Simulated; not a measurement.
# Phonons of TlS (Pm-3m) against volume, part 2 of 2

Wanted: mode Grüneisen parameters of TlS (Pm-3m).

DFT LDA, scalar-relativistic, plane waves, norm-conserving pseudopotentials.

So far, highest frequency on the path or at a solved wavevector (cm⁻¹): step 2 (response at finite wavevector) 196; step 4 (phonons at the other volume, volume ratio 0.97) 210.

## (6) Phonons at the other volume, volume ratio 1.03

The phonons are repeated at this volume on the same k and q meshes.

Input file input.yaml:

```yaml
crystal:
  lattice:
    - [3.5098394902, 0.0, 0.0]
    - [0.0, 3.5098394902, 0.0]
    - [0.0, 0.0, 3.5098394902]
  atoms:
    - { symbol: Tl, position: [0.5, 0.5, 0.5] }
    - { symbol: S, position: [0.0, 0.0, 0.0] }
kpoints:
  mp_grid: { grid: [12, 12, 12] }
hamiltonian:
  xc: lda
  pseudopotentials: { kind: nc }
scf:
  occupations: { method: methfessel_paxton, width: 0.15 }
output:
  eigenvalues: true
phonons:
  method: dfpt
  qmesh: [4, 4, 4]
  temperatures: { t_max: 1000, t_step: 50 }
  qpath:
    path:
      - [[0.0, 0.0, 0.0], [0.0, 0.5, 0.0], [0.5, 0.5, 0.0], [0.0, 0.0, 0.0], [0.5, 0.5, 0.5], [0.0, 0.5, 0.0]]
      - [[0.5, 0.5, 0.5], [0.5, 0.5, 0.0]]
    npoints: 10
```

Started as:

```console
$ dft run input.yaml --threads 4 --pin off --max-ram 7168MiB --backend cpu --events-out ev --progress --plain --runs-dir out
```

The program printed:

```text
[...]
Crystal: 2 atoms, lattice volume = 43.238 Å³
Basis set: ecut = 843.552974 eV, 2469 PW (Γ), exchange–correlation on 72×72×72 points (8 copies of the dense FFT grid, shifted against one another)
Bands: 14, of which v1, the nominal top of the filled ones, is band 10 counted from 1 (9 counted from 0)
Symmetry: 48 space group operations
k-points: 84 of 1728
[...]
k-point 83: bands = [... 6 lower, 7.1959, 7.3546, 7.3546, 7.3546, 10.3042, 10.3042, 10.3042, 25.2904]
[...]
ASR residual: 9.218e-5 → 0.000e0 eV/Å²; symmetrization residual: 2.301e-6 eV/Å²
  ASR residual per site (eV/Å²): 3.06e-5 9.22e-5
  Γ frequencies (cm⁻¹): 0.00 0.00 0.00 42.03 42.03 42.03
--- Phonons (arbitrary-q DFPT): 10 irreducible q on the 4×4×4 mesh ---
[...]
interpolated dispersion: 62 rows × 6 modes
[...]
[key lines of the parts left out:]
SCF converged after 8 iterations
Free energy (F): -1952.001758 eV
Fermi energy:    9.221513 eV
```

Wall time 5.9 min (4 threads of Arm Neoverse V2, shared host); peak memory 3.1 GiB; 23 min of CPU time.

This step gave:

| Property | Result |
| --- | --- |
| sum-rule residual before enforcement | 9.22e-5 eV/Å² |
| lowest frequency on the path | -135.1 cm⁻¹ |
| highest frequency on the path or at a solved wavevector | 183 cm⁻¹ |
| highest optical mode at the zone centre (no LO-TO term) | 42.03 cm⁻¹ |
| lowest optical zone-centre mode | 42.03 cm⁻¹ |
| lowest mode on the q mesh (acoustic modes at Γ apart) | -135.1 cm⁻¹ |

Frequencies (cm⁻¹) solved at each irreducible wavevector; negative means imaginary. Frequencies by wavevector, by row:

```
q in reciprocal lattice units  star  mode 1  mode 2  mode 3  mode 4  mode 5  mode 6
                        0 0 0     1       0       0       0      42      42      42
                     0 0 0.25     6   -65.4   -65.4    16.8    16.8      60   127.7
                     0 0 -0.5     3   -61.7   -61.7    19.7    19.7    84.2   130.9
                  0 0.25 0.25    12  -109.4    13.7    44.9      63   102.3   144.1
                  0 0.25 -0.5    12  -113.3     9.2    45.9    75.2   133.3   149.2
                  0 -0.5 -0.5     3  -135.1   -18.9      62      62     183     183
               0.25 0.25 0.25     8    47.9    47.9    58.7    97.5   135.6   135.6
               0.25 0.25 -0.5    12    42.6    51.2    70.3   117.7   121.4     154
               0.25 -0.5 -0.5     6    47.8    64.8    64.8   120.2   170.9   170.9
               -0.5 -0.5 -0.5     1    67.4    67.4    67.4   170.2   170.2   170.2
```

The highest optical mode at the zone centre (no LO-TO term) is 42.0 cm⁻¹, -22.4 cm⁻¹ against the base run.

## (7) Grüneisen parameters

The Grüneisen parameter of a mode is minus the logarithmic change of its frequency with volume, −d ln ω / d ln V; weighted by heat capacity it gives the expansion.

This step gave:

* bulk modulus: 66.8 GPa

The phonon branches at the labelled points (cm⁻¹):

```
    point  branch 1  branch 2  branch 3  branch 4  branch 5  branch 6
        Γ         0         0         0        64        64        64
  halfway       -52       -52        24        24        64       142
        X       -50       -50        26        26        89       147
  halfway      -109        18        49        80       146       164
        M      -130       -12        66        66       196       196
  halfway      -105        20        48        68       118       157
        Γ         0         0         0        64        64        64
  halfway        52        52        63       114       148       148
        R        72        72        72       184       184       184
  halfway        46        56        75       131       133       167
        X       -50       -50        26        26        89       147
jump to R        72        72        72       184       184       184
  halfway        52        69        69       134       183       183
        M      -130       -12        66        66       196       196
```

The same for volume x 0.97:

| point | branch 1 | branch 2 | branch 3 | branch 4 | branch 5 | branch 6 |
| --- | --- | --- | --- | --- | --- | --- |
| Γ | 0 | 0 | 0 | 83 | 83 | 83 |
| X | -34 | -34 | 31 | 31 | 95 | 165 |
| M | -124 | 9 | 70 | 70 | 210 | 210 |
| Γ | 0 | 0 | 0 | 83 | 83 | 83 |
| R | 78 | 78 | 78 | 198 | 198 | 198 |
| X | -34 | -34 | 31 | 31 | 95 | 165 |
| R | 78 | 78 | 78 | 198 | 198 | 198 |
| M | -124 | 9 | 70 | 70 | 210 | 210 |

The same for volume x 1.03:

| point | branch 1 | branch 2 | branch 3 | branch 4 | branch 5 | branch 6 |
| --- | --- | --- | --- | --- | --- | --- |
| Γ | 0 | 0 | 0 | 42 | 42 | 42 |
| X | -62 | -62 | 20 | 20 | 84 | 131 |
| M | -135 | -19 | 62 | 62 | 183 | 183 |
| Γ | 0 | 0 | 0 | 42 | 42 | 42 |
| R | 67 | 67 | 67 | 170 | 170 | 170 |
| X | -62 | -62 | 20 | 20 | 84 | 131 |
| R | 67 | 67 | 67 | 170 | 170 | 170 |
| M | -135 | -19 | 62 | 62 | 183 | 183 |

The first set of phonon branches as a text plot (rows in cm⁻¹):

```
    202 |              *
    188 |            ** **                   *****        *******
    174 |           **   ****              **    ****      *
    159 |          **     *  *           ***       * **     *
    145 |   *******        ** *         ***            ***
    131 |                              *            *        *
    116 |  *       *         * *        *
    102 |                     *      **              *
     87 | *    *****           **   *  *              ****
     73 |*   **     *** ******  ** *        ***********   *******
     59 |*  *       ********* *  *** *******      ***      ***
     44 | **       *         ***    ****            ***
     30 | *********            **   ***               ****    *
     16 |*         **     *****  * *                           *
      1 |*           *   *        *                             *
    -13 | *           ***        *                            *
    -27 |  *                    *
    -42 |        *                                      *
    -56 |   ******             *                         *
    -70 |
    -85 |         *           *
    -99 |          *         *                                 *
   -114 |           *      **
   -128 |            ******                                     *
         Γ      X      M          Γ            R        X|R     M
```

## (8) Results

| Item | Value |
| --- | --- |
| bulk modulus | 66.8 GPa |

**Reading.** No expansion is given, because modes are imaginary at one volume or more. The highest optical mode at Γ goes from 83 to 42 cm⁻¹ as the cell grows, a Grüneisen parameter of 11.42. Branches are matched by rank, so values near crossings are rough. With no gap, or one that is small against the smearing, the frequencies hang on the k mesh and the smearing, most of all near Kohn anomalies. The phonon runs are without spin polarisation, although the cell has an odd electron count. Spin-orbit coupling is left out, which can matter for the heavy elements here. A phonon run warned that its eigensolver left some bands unconverged in a pass.

[Logs are printed without paths, hosts, clocks, repeated set-up lines and the standing remarks that a program may print on its own settings, such as how far it seeks lower states.]

[Hosts, paths, dates, database ids (printed as entryN), source tags and the programs' standing remarks are cut or masked in the printed files.]
